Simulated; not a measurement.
# The substitutional impurity Y_Sn in SnO2 (P4_2/mnm) at charge +1

One charge state (+1) of a substitutional impurity in SnO2 (P4_2/mnm), run in a cell of 72 host atoms with 1 Sn taken out and 1 Y put in.

Calculated with an electronic-structure code; plane-wave PAW DFT, r2SCAN; relaxation and single points of a defect supercell at fixed charge in a uniform background.

## (1) The starting structure

The cell holds 72 atoms: 23 Sn, 48 O and 1 Y. Its edges and angles: a = 9.516 Å, b = 9.516 Å, c = 9.602 Å, α = 90.0°, β = 90.0°, γ = 90.0°. It derives from SnO2 (space group P4_2/mnm). Nearest the centre at fractional (0.500, 0.500, 0.667): Y68 at 0.00 Å, O71 at 2.06 Å, O18 at 2.06 Å, O28 at 2.07 Å, O45 at 2.07 Å, O34 at 2.07 Å, O51 at 2.07 Å, Sn62 at 3.20 Å. The cell carries charge +1.

Coordinates:

```xyz
72
Lattice="9.5155 0.0000 0.0000 0.0000 9.5155 0.0000 0.0000 0.0000 9.6020" Properties=species:S:1:pos:R:3 pbc="T T T"
Sn    2.3789    2.3789    1.6003
Sn    0.0000    0.0000    0.0000
O     0.9233    3.8345    1.6003
O     3.8345    0.9233    1.6003
O     1.4556    1.4556    0.0000
O     3.3022    3.3022    0.0000
Sn    2.3789    2.3789    4.8010
Sn    0.0000    0.0000    3.2007
O     0.9233    3.8345    4.8010
O     3.8345    0.9233    4.8010
O     1.4556    1.4556    3.2007
O     3.3022    3.3022    3.2007
Sn    2.3789    2.3789    8.0017
Sn    0.0000    0.0000    6.4014
O     0.9233    3.8345    8.0017
O     3.8345    0.9233    8.0017
O     1.4556    1.4556    6.4014
O     3.3022    3.3022    6.4014
Sn    2.3789    7.1366    1.6003
Sn    0.0000    4.7578    0.0000
O     0.9233    8.5922    1.6003
O     3.8345    5.6810    1.6003
O     1.4556    6.2134    0.0000
O     3.3022    8.0599    0.0000
Sn    2.3789    7.1366    4.8010
Sn    0.0000    4.7578    3.2007
O     0.9233    8.5922    4.8010
O     3.8345    5.6810    4.8010
O     1.4556    6.2134    3.2007
O     3.3022    8.0599    3.2007
Sn    2.3789    7.1366    8.0017
Sn    0.0000    4.7578    6.4014
O     0.9233    8.5922    8.0017
O     3.8345    5.6810    8.0017
O     1.4556    6.2134    6.4014
O     3.3022    8.0599    6.4014
Sn    7.1366    2.3789    1.6003
Sn    4.7578    0.0000    0.0000
O     5.6810    3.8345    1.6003
O     8.5922    0.9233    1.6003
O     6.2134    1.4556    0.0000
O     8.0599    3.3022    0.0000
Sn    7.1366    2.3789    4.8010
Sn    4.7578    0.0000    3.2007
O     5.6810    3.8345    4.8010
O     8.5922    0.9233    4.8010
O     6.2134    1.4556    3.2007
O     8.0599    3.3022    3.2007
Sn    7.1366    2.3789    8.0017
Sn    4.7578    0.0000    6.4014
O     5.6810    3.8345    8.0017
O     8.5922    0.9233    8.0017
O     6.2134    1.4556    6.4014
O     8.0599    3.3022    6.4014
Sn    7.1366    7.1366    1.6003
Sn    4.7578    4.7578    0.0000
O     5.6810    8.5922    1.6003
O     8.5922    5.6810    1.6003
O     6.2134    6.2134    0.0000
O     8.0599    8.0599    0.0000
Sn    7.1366    7.1366    4.8010
Sn    4.7578    4.7578    3.2007
O     5.6810    8.5922    4.8010
O     8.5922    5.6810    4.8010
O     6.2134    6.2134    3.2007
O     8.0599    8.0599    3.2007
Sn    7.1366    7.1366    8.0017
Y     4.7578    4.7578    6.4014
O     5.6810    8.5922    8.0017
O     8.5922    5.6810    8.0017
O     6.2134    6.2134    6.4014
O     8.0599    8.0599    6.4014
```

The host's dielectric constants go in as inputs: (4.60, 4.60, 4.91) for the electrons alone, (13.48, 13.48, 10.42) with the ions, from a response run on this crystal (DFPT, PBEsol) at that run's own cell.

The cell's shortest repeat is 9.5 Å.

The total moment is held at 2 μB.

## (2) Geometry, r2SCAN

Each atom starts 0.05 Å or so off its site in a random direction: a symmetric start keeps its symmetry, and would miss off-centre moves and Jahn–Teller distortions. Forces are taken at one point at (¼, ¼, ¼). The cell holds 1 electron fewer than the neutral one, with a uniform background that keeps it neutral on the whole. The moment is locked at 2 μB to get this spin state; other moments, where tried, are runs of their own.

qp1_M2.relax/input.yaml reads:

```yaml
crystal:
  lattice:
    - [4.75775154, 0.0, 0.0]
    - [0.0, 4.75775154, 0.0]
    - [0.0, 0.0, 3.20068146]
  atoms:
    - { symbol: Sn, position: [0.5, 0.5, 0.5] }
    - { symbol: Sn, position: [0.0, 0.0, 0.0] }
    - { symbol: O, position: [0.19405723, 0.80594277, 0.5] }
    - { symbol: O, position: [0.80594277, 0.19405723, 0.5] }
    - { symbol: O, position: [0.30594277, 0.30594277, 0.0] }
    - { symbol: O, position: [0.69405723, 0.69405723, 0.0] }
  supercell: [2, 2, 3]
  defects: [{ substitution: { at: 67, symbol: "Y" } }]
total_charge: 1
basis:
  ecutwfc: 500
  xc_grid: 2
hamiltonian:
  xc: r2scan
  pseudopotentials: { kind: paw, paw: { folder: soft_1 } }
kpoints:
  mp_grid: { grid: [1, 1, 1], shift: [0.25, 0.25, 0.25] }
magnetization:
  spin_polarized: true
  initial_magnetization: 2
  spin_locking: { lock_magnetization: hard }
scf:
  occupations: { method: fixed }
  max_iter: 80
output:
  forces: true
  charged_corrections: { epsilon: [4.6, 4.6, 4.91], static_epsilon: [13.48, 13.48, 10.42] }
relax:
  f_tol: 0.02
  max_steps: 80
  random_displacement: { amplitude: 0.05, seed: 6728 }
checkpoint:
  write: "../qp1_M2.relax.run"
  compress: false
  write_wavefunctions: true
  write_every: 100000
```

The run is started by

```sh
$ dft run input.yaml --threads 4 --pin off --max-ram 15073MiB --backend cpu --events-out ev --progress --plain --runs-dir out
```

Numbers of over 12 decimals in the logs are rounded to 6 here.

Output:

```text
[... repeated set-up lines and file paths are left out, and long positions are rounded to six places ...]
Warning: This run holds its total moment fixed (magnetization.spin_locking.lock_magnetization: hard) and mixes its density by anderson or broyden (scf.mixing.algorithm, typed or taken by auto). [...]
Engine: dft, aarch64-unknown-linux-gnu
Pseudopotentials: kind: paw
Pseudopotential: Sn, paw, valence charge 14, recommended cutoff 500 eV (meta_gga), soft_1/Sn.paw
Pseudopotential: O, paw, valence charge 6, recommended cutoff 500 eV (meta_gga), soft_1/O.paw
Pseudopotential: Y, paw, valence charge 11, recommended cutoff 500 eV (meta_gga), soft_1/Y.paw
Functional definition: r2SCAN
  parameter k0 = 0.174
  parameter k1 = 0.065
  parameter a1 = 4.9479
  exchange = r2scan_x(k0 = k0, k1 = k1, a1 = a1)
  correlation = r2scan_c
Crystal: 72 atoms, lattice volume = 869.415 Å³
Basis set: ecut = 500 eV, 22119 PW (Γ), exchange–correlation on 144×144×144 points (8 copies of the dense FFT grid, shifted against one another)
Bands: 383, of which v1, the nominal top of the filled ones, is band 310 counted from 1 (309 counted from 0)
Symmetry: 1 space group operations
k-points: 1
Non-local potential: Sn, projectors of the file, l = 0: 2, l = 1: 2, l = 2: 2, l = 3: 1
Non-local potential: O, projectors of the file, l = 0: 2, l = 1: 2, l = 2: 1
Non-local potential: Y, projectors of the file, l = 0: 3, l = 1: 2, l = 2: 2, l = 3: 1
PAW form: soft (Blöchl's): semilocal exchange-correlation on the pseudo side does not see the compensation charge
PAW frozen core: Sn, regenerated for the run's functional (the file was generated under x = pbe(κ = 0.804, μ = 0.219515), c = pbe(β = 0.066725))
PAW frozen core: O, regenerated for the run's functional (the file was generated under x = pbe(κ = 0.804, μ = 0.219515), c = pbe(β = 0.066725))
PAW frozen core: Y, regenerated for the run's functional (the file was generated under x = pbe(κ = 0.804, μ = 0.219515), c = pbe(β = 0.066725))
PAW one-centre angular grid: Sn, 590 points (default); XC on 160 Gauss nodes
PAW one-centre angular grid: O, 302 points (default); XC on 160 Gauss nodes
PAW one-centre angular grid: Y, 590 points (default); XC on 160 Gauss nodes
Initial density: superposition of atomic densities (chi_scale 0.1, normalization cell, long waves kept (reshape's long-wave potential 0.13 eV rms))
Starting moments: Σ|m| = 2 μB on 72 of 72 sites
Initial wavefunctions: pseudopotential atomic-orbital guess
Functional: x = r2scan, c = r2scan; τ floored in thin density (d = 2e-4 eV/Å³)
SCF iter   1: F=—  HF=-170067.737949 eV  |F-HF|=—  |Δ(HF+E_count)|=         —  Δρ=4.31e-2 (↑4.30e-2 ↓4.31e-2)  dr2=6.34e1  dr2_τ=1.61e0  dr2_m=2.64e-1  M=2.000 μB ∫|m|=2.112 μB  β_m=1.20  ethr=3.10e-3  ⟨swp⟩=4.0  Hψ=2441  notcnv=0  defer=138
preconditioner: auto → Resta (q_TF=auto, 2.579 Å⁻¹)  ε∞=3.3  [insulator: Δε(μ)=0.082 eV  Ē_g=20.778 eV  n_scr=250 (ndim 8)  ℏωp=31.3 eV  f_vac=0.000  ε∞_Penn≈3.3]
spin=Collinear: Resta preconditioning applied to the charge; magnetization (m = ρ↑ − ρ↓) channel mixes plain (no charge-response kernel on spin).
SCF iter   2: F=—  HF=-170060.561518 eV  |F-HF|=—  |Δ(HF+E_count)|=    7.18e0  Δρ=2.85e-2 (↑2.76e-2 ↓2.85e-2)  dr2=2.43e1  dr2_τ=1.54e-1  dr2_m=2.03e-1  M=2.000 μB ∫|m|=2.334 μB  β_m=1.20  ethr=3.10e-3  ⟨swp⟩=2.0  Hψ=1128  notcnv=0  defer=140  κ⁻¹=1.0e0(r=1)
SCF iter   3: F=—  HF=-170059.446398 eV  |F-HF|=—  |Δ(HF+E_count)|=    1.12e0  Δρ=2.05e-2 (↑1.56e-2 ↓2.05e-2)  dr2=6.50e0  dr2_τ=1.11e-1  dr2_m=4.58e-1  M=2.000 μB ∫|m|=2.464 μB  β_m=1.20  ethr=3.10e-3  ⟨swp⟩=2.0  Hψ=919  notcnv=0  defer=141  κ⁻¹=2.8e-1(r=2)
SCF iter   4: F=—  HF=-170059.569169 eV  |F-HF|=—  |Δ(HF+E_count)|=   1.23e-1  Δρ=1.17e-2 (↑1.11e-2 ↓1.17e-2)  dr2=2.65e0  dr2_τ=3.93e-2  dr2_m=3.55e-2  M=2.000 μB ∫|m|=2.380 μB  β_m=1.20  ethr=1.05e-3  ⟨swp⟩=2.0  Hψ=834  notcnv=0  defer=142  κ⁻¹=6.6e-2(r=3)
SCF iter   5: F=—  HF=-170059.686887 eV  |F-HF|=—  |Δ(HF+E_count)|=   1.18e-1  Δρ=6.92e-3 (↑5.61e-3 ↓6.92e-3)  dr2=7.21e-1  dr2_τ=1.88e-2  dr2_m=4.67e-2  M=2.000 μB ∫|m|=2.351 μB  β_m=1.20  ethr=4.27e-4  ⟨swp⟩=2.0  Hψ=924  notcnv=0  defer=142  κ⁻¹=2.2e-2(r=4)
SCF iter   6: F=—  HF=-170059.750360 eV  |F-HF|=—  |Δ(HF+E_count)|=   6.35e-2  Δρ=4.00e-3 (↑3.24e-3 ↓4.00e-3)  dr2=2.40e-1  dr2_τ=6.13e-3  dr2_m=1.54e-2  M=2.000 μB ∫|m|=2.343 μB  β_m=1.20  ethr=1.16e-4  ⟨swp⟩=2.0  Hψ=972  notcnv=0  defer=142  κ⁻¹=1.1e-2(r=5)
SCF iter   7: F=—  HF=-170059.777083 eV  |F-HF|=—  |Δ(HF+E_count)|=   2.67e-2  Δρ=2.00e-3 (↑1.72e-3 ↓2.00e-3)  dr2=6.07e-2  dr2_τ=1.94e-3  dr2_m=4.30e-3  M=2.000 μB ∫|m|=2.340 μB  β_m=1.20  ethr=3.87e-5  ⟨swp⟩=2.0  Hψ=781  notcnv=0  defer=142  κ⁻¹=4.2e-3(r=6)
SCF iter   8: F=—  HF=-170059.795666 eV  |F-HF|=—  |Δ(HF+E_count)|=   1.86e-2  Δρ=1.80e-3 (↑8.26e-4 ↓1.80e-3)  dr2=5.33e-2  dr2_τ=9.17e-4  dr2_m=4.93e-3  M=2.000 μB ∫|m|=2.340 μB  β_m=1.20  ethr=9.80e-6  ⟨swp⟩=2.0  Hψ=924  notcnv=0  defer=142  κ⁻¹=5.2e-4(r=7)
SCF iter   9: F=—  HF=-170059.798606 eV  |F-HF|=—  |Δ(HF+E_count)|=   2.94e-3  Δρ=1.67e-3 (↑6.10e-4 ↓1.67e-3)  dr2=3.69e-2  dr2_τ=7.94e-4  dr2_m=5.40e-3  M=2.000 μB ∫|m|=2.338 μB  β_m=1.20  ethr=8.60e-6  ⟨swp⟩=2.0  Hψ=792  notcnv=0  defer=142  κ⁻¹=5.1e-4(r=8)
SCF iter  10: F=—  HF=-170059.800662 eV  |F-HF|=—  |Δ(HF+E_count)|=   2.06e-3  Δρ=8.76e-4 (↑3.80e-4 ↓8.76e-4)  dr2=1.12e-2  dr2_τ=2.00e-4  dr2_m=1.15e-3  M=2.000 μB ∫|m|=2.337 μB  β_m=1.20  ethr=5.94e-6  ⟨swp⟩=2.0  Hψ=634  notcnv=0  defer=142  κ⁻¹=1.4e-4(r=8)
SCF iter  11: F=—  HF=-170059.801464 eV  |F-HF|=—  |Δ(HF+E_count)|=   8.02e-4  Δρ=7.94e-4 (↑2.54e-4 ↓7.94e-4)  dr2=8.44e-3  dr2_τ=1.62e-4  dr2_m=1.17e-3  M=2.000 μB ∫|m|=2.337 μB  β_m=1.20  ethr=1.81e-6  ⟨swp⟩=2.0  Hψ=853  notcnv=0  defer=142  κ⁻¹=4.9e-4(r=8)
SCF iter  12: F=—  HF=-170059.802694 eV  |F-HF|=—  |Δ(HF+E_count)|=   1.23e-3  Δρ=1.90e-4 (↑1.63e-4 ↓1.90e-4)  dr2=6.57e-4  dr2_τ=1.26e-5  dr2_m=2.09e-5  M=2.000 μB ∫|m|=2.337 μB  β_m=1.20  ethr=1.36e-6  ⟨swp⟩=1.5  Hψ=908  notcnv=0  defer=136  κ⁻¹=1.6e-4(r=8)
SCF iter  13: F=—  HF=-170059.802844 eV  |F-HF|=—  |Δ(HF+E_count)|=   1.50e-4  Δρ=1.38e-4 (↑7.58e-5 ↓1.38e-4)  dr2=2.67e-4  dr2_τ=5.77e-6  dr2_m=2.96e-5  M=2.000 μB ∫|m|=2.336 μB  β_m=1.20  ethr=1.06e-7  ⟨swp⟩=2.0  Hψ=900  notcnv=0  defer=136  κ⁻¹=1.4e-4(r=8)
SCF iter  14: F=—  HF=-170059.802864 eV  |F-HF|=—  |Δ(HF+E_count)|=   2.02e-5  Δρ=6.03e-5 (↑4.67e-5 ↓6.03e-5)  dr2=7.80e-5  dr2_τ=1.14e-6  dr2_m=3.13e-6  M=2.000 μB ∫|m|=2.336 μB  β_m=1.20  ethr=4.31e-8  ⟨swp⟩=2.0  Hψ=781  notcnv=0  defer=136  κ⁻¹=1.0e-4(r=8)
[...]
SCF iter   7: F=—  HF=-170062.667522 eV  |F-HF|=—  |Δ(HF+E_count)|=   1.12e-3  Δρ=2.53e-5 (↑1.00e-5 ↓2.53e-5)  dr2=9.49e-6  dr2_τ=1.58e-7  dr2_m=1.01e-6  M=2.000 μB ∫|m|=2.346 μB  β_m=1.20  ethr=2.45e-9  ⟨swp⟩=2.0  Hψ=938  notcnv=0  defer=136  κ⁻¹=2.3e-4(r=6)
SCF iter   8: F=—  HF=-170062.667522 eV  |F-HF|=—  |Δ(HF+E_count)|=   2.13e-7  Δρ=1.99e-5 (↑7.98e-6 ↓1.99e-5)  dr2=5.70e-6  dr2_τ=1.07e-7  dr2_m=7.09e-7  M=2.000 μB ∫|m|=2.346 μB  β_m=1.20  ethr=1.53e-9  ⟨swp⟩=2.0  Hψ=798  notcnv=0  defer=136  κ⁻¹=2.0e-4(r=7)
SCF iter   9: F=—  HF=-170062.667522 eV  |F-HF|=—  |Δ(HF+E_count)|=   1.88e-7  Δρ=1.43e-5 (↑5.44e-6 ↓1.43e-5)  dr2=2.84e-6  dr2_τ=4.89e-8  dr2_m=3.42e-7  M=2.000 μB ∫|m|=2.346 μB  β_m=1.20  ethr=9.19e-10  ⟨swp⟩=1.5  Hψ=750  notcnv=0  defer=136  κ⁻¹=4.7e-5(r=8)
SCF iter  10: F=—  HF=-170062.667522 eV  |F-HF|=—  |Δ(HF+E_count)|=   1.58e-8  Δρ=7.26e-6 (↑2.63e-6 ↓7.26e-6)  dr2=6.67e-7  dr2_τ=1.41e-8  dr2_m=9.39e-8  M=2.000 μB ∫|m|=2.346 μB  β_m=1.20  ethr=4.58e-10  ⟨swp⟩=2.0  Hψ=863  notcnv=0  defer=136  κ⁻¹=9.6e-5(r=8)
SCF iter  11: F=—  HF=-170062.667522 eV  |F-HF|=—  |Δ(HF+E_count)|=   1.41e-8  Δρ=1.33e-6 (↑1.15e-6 ↓1.33e-6)  dr2=2.96e-8  dr2_τ=8.72e-10  dr2_m=1.35e-9  M=2.000 μB ∫|m|=2.346 μB  β_m=1.20  ethr=1.61e-11  ⟨swp⟩=2.0  Hψ=2366  notcnv=0  κ⁻¹=1.3e-4(r=8)
SCF iter  12: F=-170062.667522 eV  HF=-170062.667522 eV  |F-HF|=1.57e-8  |Δ(HF+E_count)|=   1.82e-8  Δρ=9.62e-7 (↑7.89e-7 ↓9.62e-7)  dr2=1.42e-8  dr2_τ=3.75e-10  dr2_m=6.84e-10  M=2.000 μB ∫|m|=2.346 μB  ethr=4.78e-12  ⟨swp⟩=2.0  Hψ=1394  notcnv=0
SCF 7 converged in 12 iterations: F = -170062.667522 eV  dr2 = 1.42e-8
relax step   7: F+E_penalty+E_count = -170062.66752243 eV  Δ(F+E_penalty+E_count) = -3.044e-4 eV  max|allowed force component| = 7.505e-3 eV/Å  Δτ_max = 0.0029 Å  (12 SCF iters, accepted)
NSCF: frozen V_eff on 1 k-points
the band table was solved once a step of the walk had ended and its energy, with any forces and stress, was formed, with the checks that follow a solve (3362 applications of the Hamiltonian). They found nothing against the state; [...]
iter 1 solved again at ethr=2.31e-12 eV; its pass at ethr=3.10e-3 eV (dr2=1.43e-8 eV) is discarded
SCF iter   1: F=—  HF=-170062.667522 eV  |F-HF|=—  |Δ(HF+E_count)|=         —  Δρ=9.63e-7 (↑7.89e-7 ↓9.63e-7)  dr2=1.43e-8  dr2_τ=3.77e-10  dr2_m=6.82e-10  M=2.000 μB ∫|m|=2.346 μB  β_m=1.20  ethr=2.31e-12  ⟨swp⟩=3.0  Hψ=2759  notcnv=0
SCF iter   2: F=-170062.667522 eV  HF=-170062.667522 eV  |F-HF|=1.04e-8  |Δ(HF+E_count)|=   8.64e-9  Δρ=6.42e-7 (↑6.13e-7 ↓6.42e-7)  dr2=7.07e-9  dr2_τ=1.82e-10  dr2_m=1.59e-10  M=2.000 μB ∫|m|=2.346 μB  ethr=2.30e-12  ⟨swp⟩=2.0  Hψ=1392  notcnv=0
SCF 8 converged in 2 iterations: F = -170062.667522 eV  dr2 = 7.07e-9
NSCF: frozen V_eff on 1 k-points
the band table was solved once a step of the walk had ended and its energy, with any forces and stress, was formed, with the checks that follow a solve (2425 applications of the Hamiltonian). They found nothing against the state; [...]
SCF converged after 2 iterations
Stability not checked: this state was not tested for a lower state beside it, because the mixer in use, unlike msr1, does not test its closes by its own steps (another_mixer; see scf.mixing.algorithm and scf.lower_state_search)
Magnetization: 2.0000 μB (311.0000 up, 309.0000 down)
Absolute magnetization: 2.3473 μB (∫|ρ↑−ρ↓|, with the PAW one-centre terms)
Spin contamination: 0.0040 ħ² per cell (⟨S²⟩ above its minimum at these occupations)
Per-site moments (μB) at R_I (Å): [(-0.00127818, 0.847795), (-0.00066624, 0.845089), (0.036077, 0.847893), [... 69 left out ...]
Free energy (F): -170062.667522 eV
Harris-Foulkes:  -170062.667522 eV  (|F-HF|=1.04e-8)
Internal energy: -170062.667522 eV  (E = F + TS)
E sigma→0 (E₀):  -170062.667522 eV
Fermi energy:    8.601387 (↑ 8.635883, ↓ 8.508804) eV
--- Per-component energies (eV) ---
  E_band       = -1948.866381
  E_kinetic    = 12399.107576
  E_local      = -38105.851545  (includes V_loc(G=0)·N_el)
  E_nonlocal   = 5855.739741
  E_hartree    = 17275.767816
  E_xc         = -6207.956407
  E_vxc        = -7048.769942  (∫ρ·V_xc dr)
  E_paw        = -111953.296110  (= ΣΔE_a)
  E_vpaw       = -10041.410765  (= ΣTr[D̂ρ^β])
  E_aug_tail   = 0.014904  (compensation charges beyond the density's cutoff)
  E_vtau       = 440.767777  (kinetic-family band-sum trace: ∫τ·v_τ [+ j·A + Jᵃ·Aᵃ] dr)
  E_ewald      = -49341.418758
  E_core_change = 15.225261  (= ΣΔE_core)
  E_smearing   = -0.000000  (= −TS)
  E_closure    = -0.000000  (closes the sum)
  E_deformation_potential = 17.761187  (in the stress; not in F)
  Σ components = -170062.667522   (vs F -170062.667522, Δ=0.00e0)
--- Forces (eV/Å), atoms counted from 1 ---
  atom   1  Sn     0.00018570     0.00141354    -0.00056131
  atom   2  Sn     0.00033391     0.00134853     0.00017542
  [... 15 atoms left out ...]
  atom  18  O      0.00074521     0.00219470     0.00294021
  [... 9 atoms left out ...]
  atom  28  O     -0.00001598     0.00016777     0.00240822
  [... 5 atoms left out ...]
  atom  34  O     -0.00067941     0.00148855     0.00026182
  [... 10 atoms left out ...]
  atom  45  O     -0.00102821     0.00080075     0.00176409
  [... 5 atoms left out ...]
  atom  51  O     -0.00035412     0.00060525     0.00062098
  [... 1 atom left out ...]
  atom  53  O     -0.00178590    -0.00169304     0.00042635
  [... 2 atoms left out ...]
  atom  56  Sn    -0.00158600    -0.00752169     0.00227613
  [... 5 atoms left out ...]
  atom  62  Sn     0.00393941     0.00219346    -0.00153929
  [... 5 atoms left out ...]
  atom  68  Y      0.00244830    -0.00337833    -0.00410683
  [... 2 atoms left out ...]
  atom  71  O     -0.00081374     0.00000725    -0.00202524
  [... 1 atom left out ...]
  max |Σ_I F_I| component: 2.17e-3 eV/Å
--- Charged-cell corrections in eV (Makov–Payne, q = +1.000 e, ε = [13.480, 13.480, 10.420]) ---
  F (periodic)     = -170062.667522  (uncorrected; the corrections below are reported, never added to it)
  E_corr1          = +0.171879  (monopole, q²α_M/2ε̄L, of the cell on which ε is isotropic)
  F Makov-Payne    = -170062.495643  (F + E_corr1; no measured alignment; for a localised charge, not one spread in a band: unchecked)
  no potential alignment in this run, which stands beside a crystal: run the host's input off dft write-host-input, and read the two finished runs by dft place-levels (neither reads a slab, a wire or a sheet, whose cell leaves a vacuum)
--- Band table (eV) ---
  k-point 0 ↑: bands = ["-31.5011", "-12.7224", "-12.6861", "-12.6796", [... 375 left out ...] "20.7724", "20.8202", "20.9251", "20.9555"]
  k-point 0 ↓: bands = ["-31.5099", "-12.7079", "-12.6737", "-12.6605", [... 375 left out ...] "20.7900", "20.8423", "20.9422", "20.9753"]
--- Relaxed structure (7 steps of the walk, 6 accepted, 0 SCFs on fresh bases) ---
  F+E_penalty+E_count = -170062.66752243 eV   max|allowed force component| = 7.505e-3 eV/Å
  atoms:
    - { symbol: Sn, position: [0.249712, 0.250105, 0.165324] }
    - { symbol: Sn, position: [-0.000373, 4.4416356656302613e-7, -0.000292] }
    [... 15 atoms left out ...]
    - { symbol: O, position: [0.337933, 0.338224, 0.665543] }
    [... 9 atoms left out ...]
    - { symbol: O, position: [0.396523, 0.600825, 0.483863] }
    [... 5 atoms left out ...]
    - { symbol: O, position: [0.398841, 0.603084, 0.847494] }
    [... 10 atoms left out ...]
    - { symbol: O, position: [0.600420, 0.397082, 0.484019] }
    [... 5 atoms left out ...]
    - { symbol: O, position: [0.602718, 0.399342, 0.847434] }
    [... 1 atom left out ...]
    - { symbol: O, position: [0.650691, 0.155771, 0.665844] }
    [... 2 atoms left out ...]
    - { symbol: Sn, position: [0.499295, 0.499854, 0.002512] }
    [... 5 atoms left out ...]
    - { symbol: Sn, position: [0.499947, 0.500340, 0.328901] }
    [... 5 atoms left out ...]
    - { symbol: Y, position: [0.499460, 0.500242, 0.665732] }
    [... 2 atoms left out ...]
    - { symbol: O, position: [0.661423, 0.661826, 0.665850] }
    [... 1 atom left out ...]
```

The job ended after 12 min (4 threads of Arm Neoverse V1, shared host; peak memory 4.9 GiB).

Step by step:

```
step  energy less that of the first step (eV)  largest force component (eV/Å)
   1                                   0.0000                          3.2399
   2                                  -2.5930                          0.8526
   3                                  -2.8279                          0.2582
   4                                  -2.8637                          0.0342
   5                                  -2.8643                          0.0356
   6                                  -2.8642                          0.0238
   7                                  -2.8646                          0.0075
```

Relaxation step 6 was tried and not accepted.

The atoms that moved most (Å, from the sites as typed, ahead of the random displacement, the mean shift of all atoms taken out):

```
atom      dx      dy      dz  length
 O28  -0.058   0.035  -0.146   0.161
 O34  -0.036   0.057   0.145   0.160
 O51   0.057  -0.035   0.145   0.160
 O45   0.036  -0.057  -0.144   0.159
 O18  -0.083  -0.084  -0.002   0.119
 O71   0.084   0.084   0.001   0.118
 O17  -0.037  -0.036  -0.001   0.052
 O72   0.037   0.036   0.002   0.052
```

The largest force component ends at 0.0075 eV/Å, within the tolerance of 0.02 eV/Å. The energy fell by 2.86 eV, counted from the randomly displaced start.

Neighbours of Y68 at the end:

```
atom  distance (Å)
 O18         2.177
 O71         2.177
 O34         2.218
 O28         2.219
 O45         2.221
 O51         2.221
Sn56         3.234
Sn62         3.234
```

(Continued in part 2 of 2.)

[Logs are printed without paths, hosts, clocks, repeated set-up lines and the standing remarks that a program may print on its own settings, such as how far it seeks lower states.]

[Hosts, paths, dates, database ids (printed as entryN), source tags and the programs' standing remarks are cut or masked in the printed files.]

[A defect's name tells the site on which it was built; relaxed atoms can leave that site.]

[For some hosts the program warned that the k-mesh of the response run may be too coarse for force constants and the static dielectric constant; such warnings are not shown here.]
